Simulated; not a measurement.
**SnSb (Pm-3m): a soft mode frozen in**

Which phase does SnSb (Pm-3m) fall into along its unstable mode, and how much energy does it gain?

Program: an electronic-structure code. Level of theory: DFT PBEsol, scalar-relativistic, plane waves, PAW; PAW set soft_1. Results are calculated unless marked as measured.

## 1. The structure

The structure is cubic, space group Pm-3m (No. 221). The conventional cell has a = 3.740 Å, b = 3.740 Å, c = 3.740 Å, α = 90.00°, β = 90.00°, γ = 90.00°. Nearest to Sn lie 8 Sb at 3.24 Å. Nearest to Sb lie 8 Sn at 3.24 Å. Farther neighbours are not listed.

As a file:

```cif
data_structure
_symmetry_space_group_name_H-M 'Pm-3m'
_symmetry_Int_Tables_number 221
_cell_length_a 3.7405
_cell_length_b 3.7405
_cell_length_c 3.7405
_cell_angle_alpha 90.000
_cell_angle_beta 90.000
_cell_angle_gamma 90.000
_cell_volume 52.33
loop_
_atom_site_label
_atom_site_type_symbol
_atom_site_symmetry_multiplicity
_atom_site_Wyckoff_symbol
_atom_site_fract_x
_atom_site_fract_y
_atom_site_fract_z
_atom_site_occupancy
Sn1 Sn 1 b 0.50000 0.50000 0.50000 1
Sb1 Sb 1 a 0.00000 0.00000 0.00000 1
```

## 2. The dispersion

The cell comes from relaxations at this level that are not shown. Stability and thermal properties need the whole zone. Linear response on a 4×4×4 q mesh gives force constants as far as a supercell of that size would.

Contents of input.yaml:

```yaml
crystal:
  lattice:
    - [3.7404603322, 0.0, 0.0]
    - [0.0, 3.7404603322, 0.0]
    - [0.0, 0.0, 3.7404603322]
  atoms:
    - { symbol: Sn, position: [0.5, 0.5, 0.5] }
    - { symbol: Sb, position: [0.0, 0.0, 0.0] }
kpoints:
  mp_grid: { grid: [12, 12, 12] }
hamiltonian:
  xc: pbesol
  pseudopotentials: { kind: paw, paw: { folder: soft_1 }, xc_functional: pbe }
scf:
  occupations: { method: methfessel_paxton, width: 0.2 }
output:
  eigenvalues: true
phonons:
  method: dfpt
  qmesh: [4, 4, 4]
  temperatures: { t_max: 1000, t_step: 50 }
  qpath:
    path:
      - [[0.0, 0.0, 0.0], [0.0, 0.5, 0.0], [0.5, 0.5, 0.0], [0.0, 0.0, 0.0], [0.5, 0.5, 0.5], [0.0, 0.5, 0.0]]
      - [[0.5, 0.5, 0.5], [0.5, 0.5, 0.0]]
    npoints: 10
```

The run is started by

```bash
$ dft run input.yaml --threads 4 --pin off --max-ram 10240MiB --backend cpu --events-out ev --progress --plain --runs-dir out
```

Numbers of over 12 decimals in the logs are rounded to 6 here.

The program printed:

```text
Engine: dft, aarch64-unknown-linux-gnu
Pseudopotentials: kind: paw
Pseudopotential: Sn, paw, valence charge 14, recommended cutoff 420 eV (normal), soft_1/Sn.paw
Pseudopotential: Sb, paw, valence charge 15, recommended cutoff 420 eV (normal), soft_1/Sb.paw
Functional definition: PBEsol
  exchange = pbesol_x
  correlation = pbesol_c
Crystal: 2 atoms, lattice volume = 52.333 Å³
Basis set: ecut = 420 eV, 1021 PW (Γ), exchange–correlation on 54×54×54 points (8 copies of the dense FFT grid, shifted against one another)
Bands: 19, of which v1, the nominal top of the filled ones, is band 15 counted from 1 (14 counted from 0)
Symmetry: 48 space group operations
k-points: 84 of 1728
Non-local potential: Sn, projectors of the file, l = 0: 2, l = 1: 2, l = 2: 2, l = 3: 1
Non-local potential: Sb, projectors of the file, l = 0: 2, l = 1: 2, l = 2: 2, l = 3: 1
PAW form: soft (Blöchl's): semilocal exchange-correlation on the pseudo side does not see the compensation charge
PAW frozen core: Sn, regenerated for the run's functional, and the local potential with it (the file was generated under x = pbe(κ = 0.804, μ = 0.219515), c = pbe(β = 0.066725))
PAW frozen core: Sb, regenerated for the run's functional, and the local potential with it (the file was generated under x = pbe(κ = 0.804, μ = 0.219515), c = pbe(β = 0.066725))
PAW one-centre angular grid: Sn, 590 points (default); XC on 64 Gauss nodes
PAW one-centre angular grid: Sb, 590 points (default); XC on 64 Gauss nodes
Initial density: superposition of atomic densities (chi_scale 0.1, normalization cell, long waves kept (reshape's long-wave potential 0.00 eV rms))
Initial wavefunctions: pseudopotential atomic-orbital guess
Functional: x = pbesol(κ = 0.804, μ = 0.123457), c = pbesol(β = 0.046)
SCF iter   1: F=—  HF=-12357.890672 eV  |F-HF|=—  |Δ(HF+E_count)|=         —  Δρ=1.06e-2  dr2=7.47e-2  ethr=3.10e-3  ⟨swp⟩=6.0  Hψ=8063  notcnv=0
preconditioner: auto → Kerker (q_TF=auto, 2.473 Å⁻¹)  [metal: Δε(μ)=0.005 eV  Ē_g=17.504 eV  σ=0.200 eV  W_gap=0.02  n_scr=18 (ndim 8)  ℏωp=22.4 eV  f_vac=0.000  D(μ)=1.21/eV (n_scr^D=6)]
SCF iter   2: F=—  HF=-12357.871077 eV  |F-HF|=—  |Δ(HF+E_count)|=   1.96e-2  S|Δr|=    0.00e0  Δρ=6.74e-3  dr2=2.94e-2  ethr=2.58e-4  ⟨swp⟩=1.0  Hψ=2269  notcnv=0
SCF iter   3: F=—  HF=-12357.861723 eV  |F-HF|=—  |Δ(HF+E_count)|=   9.35e-3  S|Δr|=    0.00e0  Δρ=1.12e-3  dr2=6.12e-4  ethr=1.01e-4  ⟨swp⟩=3.0  Hψ=2854  notcnv=0
SCF iter   4: F=—  HF=-12357.861528 eV  |F-HF|=—  |Δ(HF+E_count)|=   1.94e-4  S|Δr|=    0.00e0  Δρ=3.15e-4  dr2=7.84e-5  ethr=2.11e-6  ⟨swp⟩=2.1  Hψ=2063  notcnv=0
SCF iter   5: F=—  HF=-12357.861497 eV  |F-HF|=—  |Δ(HF+E_count)|=   3.12e-5  S|Δr|=    0.00e0  Δρ=9.86e-5  dr2=1.05e-5  ethr=2.70e-7  ⟨swp⟩=2.0  Hψ=2382  notcnv=0
SCF iter   6: F=—  HF=-12357.861491 eV  |F-HF|=—  |Δ(HF+E_count)|=   6.45e-6  S|Δr|=    0.00e0  Δρ=2.03e-5  dr2=1.48e-7  ethr=3.61e-8  ⟨swp⟩=2.2  Hψ=2062  notcnv=0
SCF iter   7: F=—  HF=-12357.861495 eV  |F-HF|=—  |Δ(HF+E_count)|=   4.15e-6  S|Δr|=    0.00e0  Δρ=5.83e-6  dr2=1.75e-8  ethr=5.10e-10  ⟨swp⟩=2.0  Hψ=2822  notcnv=0  defer=1
SCF iter   8: F=—  HF=-12357.861495 eV  |F-HF|=—  |Δ(HF+E_count)|=   6.02e-9  S|Δr|=    0.00e0  Δρ=9.65e-7  dr2=4.79e-10  ethr=6.05e-11  ⟨swp⟩=2.0  Hψ=2776  notcnv=0  defer=1
SCF iter   9: F=-12357.861495 eV  HF=-12357.861495 eV  |F-HF|=1.82e-12  |Δ(HF+E_count)|=  3.09e-11  S|Δr|=    0.00e0  Δρ=1.38e-7  dr2=8.95e-12  ethr=1.00e-12  ⟨swp⟩=6.1  Hψ=8983  notcnv=0
SCF 1 converged in 9 iterations: F = -12357.861495 eV  dr2 = 8.95e-12
  greatest PAW one-centre occupation: 0.996 electrons in one spin orbital (limit 2), on the Sb atom at site 1 (counted from 0), in its partial waves of l = 2
phonons: the bands overlap, so this run is a metal and interpolates without the dipole-dipole term. If the crystal is really an insulator or semiconductor, its LO-TO splitting is missing
NSCF: frozen V_eff on 84 k-points
WARN: eigensolver did not converge in 12 slots of this pass, the one above among them; of largest residual over every band (k=82): 1 band(s) unlocked (lowest unlocked band 18, counted from 0; max residual 1.12e-3 eV among the unlocked bands, 1.12e-3 eV over every band); of lowest unlocked band (k=53): band 18
NSCF: frozen V_eff on 196 k-points
DFPT response loops at q = (0, 0, 0) (fractional): preconditioner auto → Kerker (q_TF=auto, 2.473 Å⁻¹) (partly filled bands, converged f_vac=0.000); β = 1.00, the filter's whole step (`scf.mixing.beta` (0.50) is not read by the response loops under this deck's `scf.mixing.preconditioner`; to damp them name `kerker` or `kerker_dos`, under which they read `scf.mixing.beta`, and type it under 1.00, their step now; both keys bind the ground state too); Broyden in place of MSR1
NSCF: frozen V_eff on 1176 k-points
DFPT response loops at q = (0, 0, 0.25) (fractional): mixed as the last ones told, above
NSCF: frozen V_eff on 686 k-points
DFPT response loops at q = (0, 0, -0.5) (fractional): mixed as the last ones told, above
NSCF: frozen V_eff on 2016 k-points
DFPT response loops at q = (0, 0.25, 0.25) (fractional): mixed as the last ones told, above
NSCF: frozen V_eff on 1176 k-points
DFPT response loops at q = (0, 0.25, -0.5) (fractional): mixed as the last ones told, above
NSCF: frozen V_eff on 686 k-points
DFPT response loops at q = (0, -0.5, -0.5) (fractional): mixed as the last ones told, above
NSCF: frozen V_eff on 1872 k-points
DFPT response loops at q = (0.25, 0.25, 0.25) (fractional): mixed as the last ones told, above
NSCF: frozen V_eff on 2016 k-points
DFPT response loops at q = (0.25, 0.25, -0.5) (fractional): mixed as the last ones told, above
NSCF: frozen V_eff on 1176 k-points
DFPT response loops at q = (0.25, -0.5, -0.5) (fractional): mixed as the last ones told, above
NSCF: frozen V_eff on 392 k-points
DFPT response loops at q = (-0.5, -0.5, -0.5) (fractional): mixed as the last ones told, above
SCF converged after 9 iterations
Stability not checked: this state was not tested for a lower state beside it, because cold or Methfessel-Paxton smearing, or corrected tetrahedra, fill the levels in a way that the test cannot read (fill_not_monotonic; see scf.lower_state_search)
Free energy (F): -12357.861495 eV
Harris-Foulkes:  -12357.861495 eV  (|F-HF|=1.82e-12)
Internal energy: -12357.860586 eV  (E = F + TS)
E sigma→0 (E₀):  -12357.861268 eV
Entropy (-TS):   -0.000909 eV (-0.454 meV/atom)
Fermi energy:    11.743631 eV
--- Per-component energies (eV) ---
  E_band       = -209.253149
  E_kinetic    = 330.738803
  E_local      = -2359.882723  (includes V_loc(G=0)·N_el)
  E_nonlocal   = 537.804518
  E_hartree    = 1066.163797
  E_xc         = -223.853475
  E_vxc        = -172.282545  (∫ρ·V_xc dr)
  E_paw        = -8761.897244  (= ΣΔE_a)
  E_vpaw       = -677.959207  (= ΣTr[D̂ρ^β])
  E_aug_tail   = 0.000434  (compensation charges beyond the density's cutoff)
  E_ewald      = -2947.551390
  E_core_change = 0.616695  (= ΣΔE_core)
  E_smearing   = -0.000909  (= −TS)
  E_closure    = -0.000000  (closes the sum)
  Σ components = -12357.861495   (vs F -12357.861495, Δ=0.00e0)
--- Band table (eV; the first three rows and the last of 84) ---
  k-point 0: bands = [... 11 lower, 7.9455, 10.3788, 10.3788, 10.3788, 15.1106, 15.1106, 18.8198, 18.8198]
  k-point 1: bands = [... 11 lower, 7.5495, 10.4511, 10.4618, 10.4618, 15.1729, 15.6336, 18.3843, 18.5084]
  k-point 2: bands = [... 11 lower, 6.6134, 10.6622, 10.7088, 10.7088, 15.3602, 16.8423, 17.4981, 17.6952]
  k-point 83: bands = [... 11 lower, 6.5937, 9.1060, 9.1060, 9.1060, 9.9626, 9.9626, 9.9626, 28.3884]
--- Phonons (Γ-DFPT): 2 representative perturbations + reference (Σ response iterations 6) ---
  ASR residual: 5.728e-5 → 0.000e0 eV/Å²; symmetrization residual: 3.145e-6 eV/Å²
  ASR residual per site (eV/Å²): 5.73e-5 4.77e-5
  Γ frequencies (cm⁻¹): 0.00 0.00 0.00 80.02 80.02 80.02
--- Phonons (arbitrary-q DFPT): 10 irreducible q on the 4×4×4 mesh ---
  q = [0.0000, 0.0000, 0.0000] (star 1, of the zone-centre solve; hermiticity 4.44e-6, symmetrization 1.86e-11): -0.00 0.00 0.00 80.02 80.02 80.02
  q = [0.0000, 0.0000, 0.2500] (star 6, 4 solved perturbations in 1848 linear systems a pass and spin channel, the states on 588 of 1728 k-point pairs; hermiticity 5.32e-6, symmetrization 7.05e-12): 38.43 38.43 53.17 66.75 67.96 67.96
  q = [0.0000, 0.0000, -0.5000] (star 3, 4 solved perturbations in 1078 linear systems a pass and spin channel, the states on 343 of 1728 k-point pairs; hermiticity 1.12e-13, symmetrization 2.67e-12): 50.84 50.84 63.95 63.95 91.40 94.68
  q = [0.0000, 0.2500, 0.2500] (star 12, 4 solved perturbations in 3108 linear systems a pass and spin channel, the states on 1008 of 1728 k-point pairs; hermiticity 9.37e-6, symmetrization 2.56e-12): 24.95 45.24 57.09 57.65 83.71 88.99
  q = [0.0000, 0.2500, -0.5000] (star 12, 6 solved perturbations on 588 of 1728 k-point pairs; hermiticity 3.25e-5, symmetrization 3.42e-13): 17.46 37.91 46.97 49.93 86.15 90.42
  q = [0.0000, -0.5000, -0.5000] (star 3, 4 solved perturbations in 1078 linear systems a pass and spin channel, the states on 343 of 1728 k-point pairs; hermiticity 5.13e-6, symmetrization 2.32e-12): -52.26 25.14 28.90 28.90 90.50 90.50
  q = [0.2500, 0.2500, 0.2500] (star 8, 2 solved perturbations on 936 of 1728 k-point pairs; hermiticity 1.76e-5, symmetrization 1.02e-11): 21.92 49.31 49.31 81.84 81.84 83.72
  q = [0.2500, 0.2500, -0.5000] (star 12, 4 solved perturbations in 3108 linear systems a pass and spin channel, the states on 1008 of 1728 k-point pairs; hermiticity 1.90e-5, symmetrization 1.04e-11): -25.98 36.82 76.69 78.20 83.40 85.98
  q = [0.2500, -0.5000, -0.5000] (star 6, 4 solved perturbations in 1848 linear systems a pass and spin channel, the states on 588 of 1728 k-point pairs; hermiticity 7.08e-6, symmetrization 4.55e-12): 54.42 54.42 55.85 66.96 97.92 97.92
  q = [-0.5000, -0.5000, -0.5000] (star 1, 2 solved perturbations on 196 of 1728 k-point pairs; hermiticity 1.06e-13, symmetrization 9.89e-12): 89.23 89.23 89.23 94.16 94.16 94.16
  sum rule: each row above includes the acoustic sum rule's correction from the zone centre's row sums; it moved no ω² by more than (0.36 cm⁻¹)²
  mesh force constants: q→R imaginary residual 2.96e-18; ASR residual 5.728e-5 → 0.000e0 eV/Å²; symmetrization residual 6.661e-16 eV/Å²
  interpolated dispersion: 62 rows × 6 modes
  density of states and harmonic sums: on the 20×20×20 q-mesh, interpolated from the force constants of a 4×4×4 supercell (no non-analytic term)
  largest difference from the sums on the solved wave vectors: F 1.96e-2 eV, S 2.67e-5 and C_V 7.09e-6 eV/K
  zero-point energy: 0.022061 eV/cell   skipped modes (ω ≤ 0): 103, of them read as no rigid motion or as one in doubt: 100 (3.631e-1 modes/cell left out, lowest -52.26 cm⁻¹)   left out of the sums: 6.06e-2 of the cell's modes: C_V's classical limit lies that fraction below 3 k_B per atom; for a crystal, a wire or a layer, F and S can be off by more, and a phonons.interpolated_qmesh denser along its periods is the remedy for the sampling
```

Elapsed: 7.2 min, on 4 threads of Arm Neoverse V1, shared host; peak memory 2.5 GiB.

This step gave:

```yaml
volume_per_atom: 26.17 Å³
gap_on_the_k_mesh: 0 eV
sum_rule_residual_before_enforcement: 5.73e-5 eV/Å²
lowest_frequency_on_the_path: -52.26 cm⁻¹
point_group: m-3m
highest_frequency_on_the_path_or_at_a_solved_wavevector: 99.3 cm⁻¹
highest_optical_mode_at_the_zone_centre_no_lo_to_term: 80.02 cm⁻¹
lowest_optical_zone_centre_mode: 80.02 cm⁻¹
lowest_mode_on_the_q_mesh_acoustic_modes_at_gamma_apart: -52.26 cm⁻¹
```

Frequencies (cm⁻¹) solved at each irreducible wavevector; negative means imaginary. Frequencies by wavevector, by row:

| q in reciprocal lattice units | star | mode 1 | mode 2 | mode 3 | mode 4 | mode 5 | mode 6 |
| --- | --- | --- | --- | --- | --- | --- | --- |
| 0 0 0 | 1 | 0 | 0 | 0 | 80 | 80 | 80 |
| 0 0 0.25 | 6 | 38.4 | 38.4 | 53.2 | 66.8 | 68 | 68 |
| 0 0 -0.5 | 3 | 50.8 | 50.8 | 64 | 64 | 91.4 | 94.7 |
| 0 0.25 0.25 | 12 | 24.9 | 45.2 | 57.1 | 57.6 | 83.7 | 89 |
| 0 0.25 -0.5 | 12 | 17.5 | 37.9 | 47 | 49.9 | 86.2 | 90.4 |
| 0 -0.5 -0.5 | 3 | -52.3 | 25.1 | 28.9 | 28.9 | 90.5 | 90.5 |
| 0.25 0.25 0.25 | 8 | 21.9 | 49.3 | 49.3 | 81.8 | 81.8 | 83.7 |
| 0.25 0.25 -0.5 | 12 | -26 | 36.8 | 76.7 | 78.2 | 83.4 | 86 |
| 0.25 -0.5 -0.5 | 6 | 54.4 | 54.4 | 55.9 | 67 | 97.9 | 97.9 |
| -0.5 -0.5 -0.5 | 1 | 89.2 | 89.2 | 89.2 | 94.2 | 94.2 | 94.2 |

Interpolated from a 4×4×4 q mesh. Phonon branches along the path, in cm⁻¹:

| point | branch 1 | branch 2 | branch 3 | branch 4 | branch 5 | branch 6 |
| --- | --- | --- | --- | --- | --- | --- |
| Γ | 0 | 0 | 0 | 80 | 80 | 80 |
| halfway | 38 | 38 | 53 | 67 | 68 | 68 |
| X | 51 | 51 | 64 | 64 | 91 | 95 |
| halfway | 18 | 38 | 47 | 50 | 86 | 90 |
| M | -52 | 25 | 29 | 29 | 90 | 90 |
| halfway | 25 | 45 | 57 | 58 | 84 | 89 |
| Γ | 0 | 0 | 0 | 80 | 80 | 80 |
| halfway | 22 | 49 | 49 | 82 | 82 | 84 |
| R | 89 | 89 | 89 | 94 | 94 | 94 |
| halfway | -26 | 37 | 77 | 78 | 83 | 86 |
| X | 51 | 51 | 64 | 64 | 91 | 95 |
| jump to R | 89 | 89 | 89 | 94 | 94 | 94 |
| halfway | 54 | 54 | 56 | 67 | 98 | 98 |
| M | -52 | 25 | 29 | 29 | 90 | 90 |

The phonon branches as a text plot (rows in cm⁻¹):

```
     96 |      ***                          ******      *******
     90 |      ***************             ** ******   ****    **
     84 |     *     *      ***         ***** *  * *****   **
     77 |***                  ********** ** **      **      *
     71 |  ****                **          *     *   **    **
     65 |   ******            **    *                 ****  **
     58 |         *          ***    *    ** *     *    **    *
     52 |   *  *** *       **        ** *         *    ***   *
     46 |    **   * *     *  ** *                  *  * *     *
     39 |   *     ****   *             *            *         **
     33 |          **** *  **  *           *         * *       **
     27 |  *          ********  *  * **            *            *
     20 | *                      *      *
     14 | *                      *       **
      8 |*                    *
      1 |                         * *
     -5 |
    -11 |                 *      * *
    -18 |                      **                     *       *
    -24 |           *                               *
    -30 |                                            *
    -37 |            *   *
    -43 |             *                                        *
    -49 |              **                                       *
         Γ      X      M          Γ            R        X|R     M
```

Symmetry leaves 10 wavevectors to solve. The lowest mode among them, the acoustic zeros apart, lies at q = (0, -0.5, -0.5) and is imaginary, 52.3i cm⁻¹, so the energy falls along it.

## 3. The mode frozen in, largest atomic shift 0 Å

The mode followed lies at q = (0.25, 0.25, -0.5) with frequency 26.0i cm⁻¹, one of the unstable modes though not the softest. At small amplitude the distorted cell has space group no. 63 by a symmetry search on the positions. The undistorted cell that holds it gives the zero of energy on the same k mesh.

System of this step: SnSb. Symmetry: Pm-3m, No. 221, cubic system. Conventional cell: a = 3.740 Å, b = 3.740 Å, c = 3.740 Å, α = 90.00°, β = 90.00°, γ = 90.00°. Nearest to Sn lie 8 Sb at 3.24 Å. Nearest to Sb lie 8 Sn at 3.24 Å. Farther neighbours are not listed.

Contents of input.yaml:

```yaml
crystal:
  lattice:
    - [-3.7404603322, 3.7404603322, 0.0]
    - [-3.7404603322, -3.7404603322, -3.7404603322]
    - [-3.7404603322, -3.7404603322, 3.7404603322]
  atoms:
    - { symbol: Sn, position: [0.5, 0.25, 0.75] }
    - { symbol: Sn, position: [0.0, 0.0, 0.5] }
    - { symbol: Sn, position: [0.5, 0.75, 0.25] }
    - { symbol: Sn, position: [0.0, 0.5, 0.0] }
    - { symbol: Sb, position: [0.0, 0.0, 0.0] }
    - { symbol: Sb, position: [0.5, 0.75, 0.75] }
    - { symbol: Sb, position: [0.0, 0.5, 0.5] }
    - { symbol: Sb, position: [0.5, 0.25, 0.25] }
kpoints:
  mp_grid: { grid: [8, 6, 6] }
hamiltonian:
  xc: pbesol
  pseudopotentials: { kind: paw, paw: { folder: soft_1 }, xc_functional: pbe }
scf:
  occupations: { method: methfessel_paxton, width: 0.2 }
output:
  forces: true
  stress: true
  eigenvalues: true
```

The program printed:

```text
[...]
Crystal: 8 atoms, lattice volume = 209.332 Å³
Basis set: ecut = 420 eV, 4089 PW (Γ), exchange–correlation on 72×90×90 points (8 copies of the dense FFT grid, shifted against one another)
Bands: 70, of which v1, the nominal top of the filled ones, is band 58 counted from 1 (57 counted from 0)
Symmetry: 32 space group operations
[...]
k-points: 65 of 288
[...]
k-point 0: bands = [... 54 lower, 10.3541, 10.3541, 10.3757, 10.3762, 10.3766, 11.3364, 11.3364, 13.5780, ... 8 higher]
  k-point 1: bands = [... 54 lower, 10.0858, 10.2953, 10.3135, 10.4479, 11.0083, 11.5818, 12.4279, 12.9998, ... 8 higher]
  k-point 2: bands = [... 54 lower, 9.7690, 10.1280, 10.1849, 11.5457, 12.0549, 12.2906, 12.3554, 12.3559, ... 8 higher]
  k-point 64: bands = [... 54 lower, 11.3358, 11.3358, 12.6980, 12.6980, 12.6993, 12.6993, 12.8816, 12.8816, ... 8 higher]
[key lines of the parts left out:]
SCF converged after 8 iterations
Free energy (F): -49431.423232 eV
Fermi energy:    11.711160 eV
P = ⅓ Tr σ = -0.1908 GPa (-1.908 kbar)
```

The job ended after 15 s (4 threads; peak memory 1 GiB; 57 s of CPU time).

Numbers from this step:

```yaml
pressure: -0.1908 GPa
energy_from_the_undistorted_cell: 0 meV/atom
```

The run ends at a pressure of -0.19 GPa.

[end of part 1 of 3]

[Logs are printed without paths, hosts, clocks, repeated set-up lines and the standing remarks that a program may print on its own settings, such as how far it seeks lower states.]

[Hosts, paths, dates, database ids (printed as entryN), source tags and the programs' standing remarks are cut or masked in the printed files.]
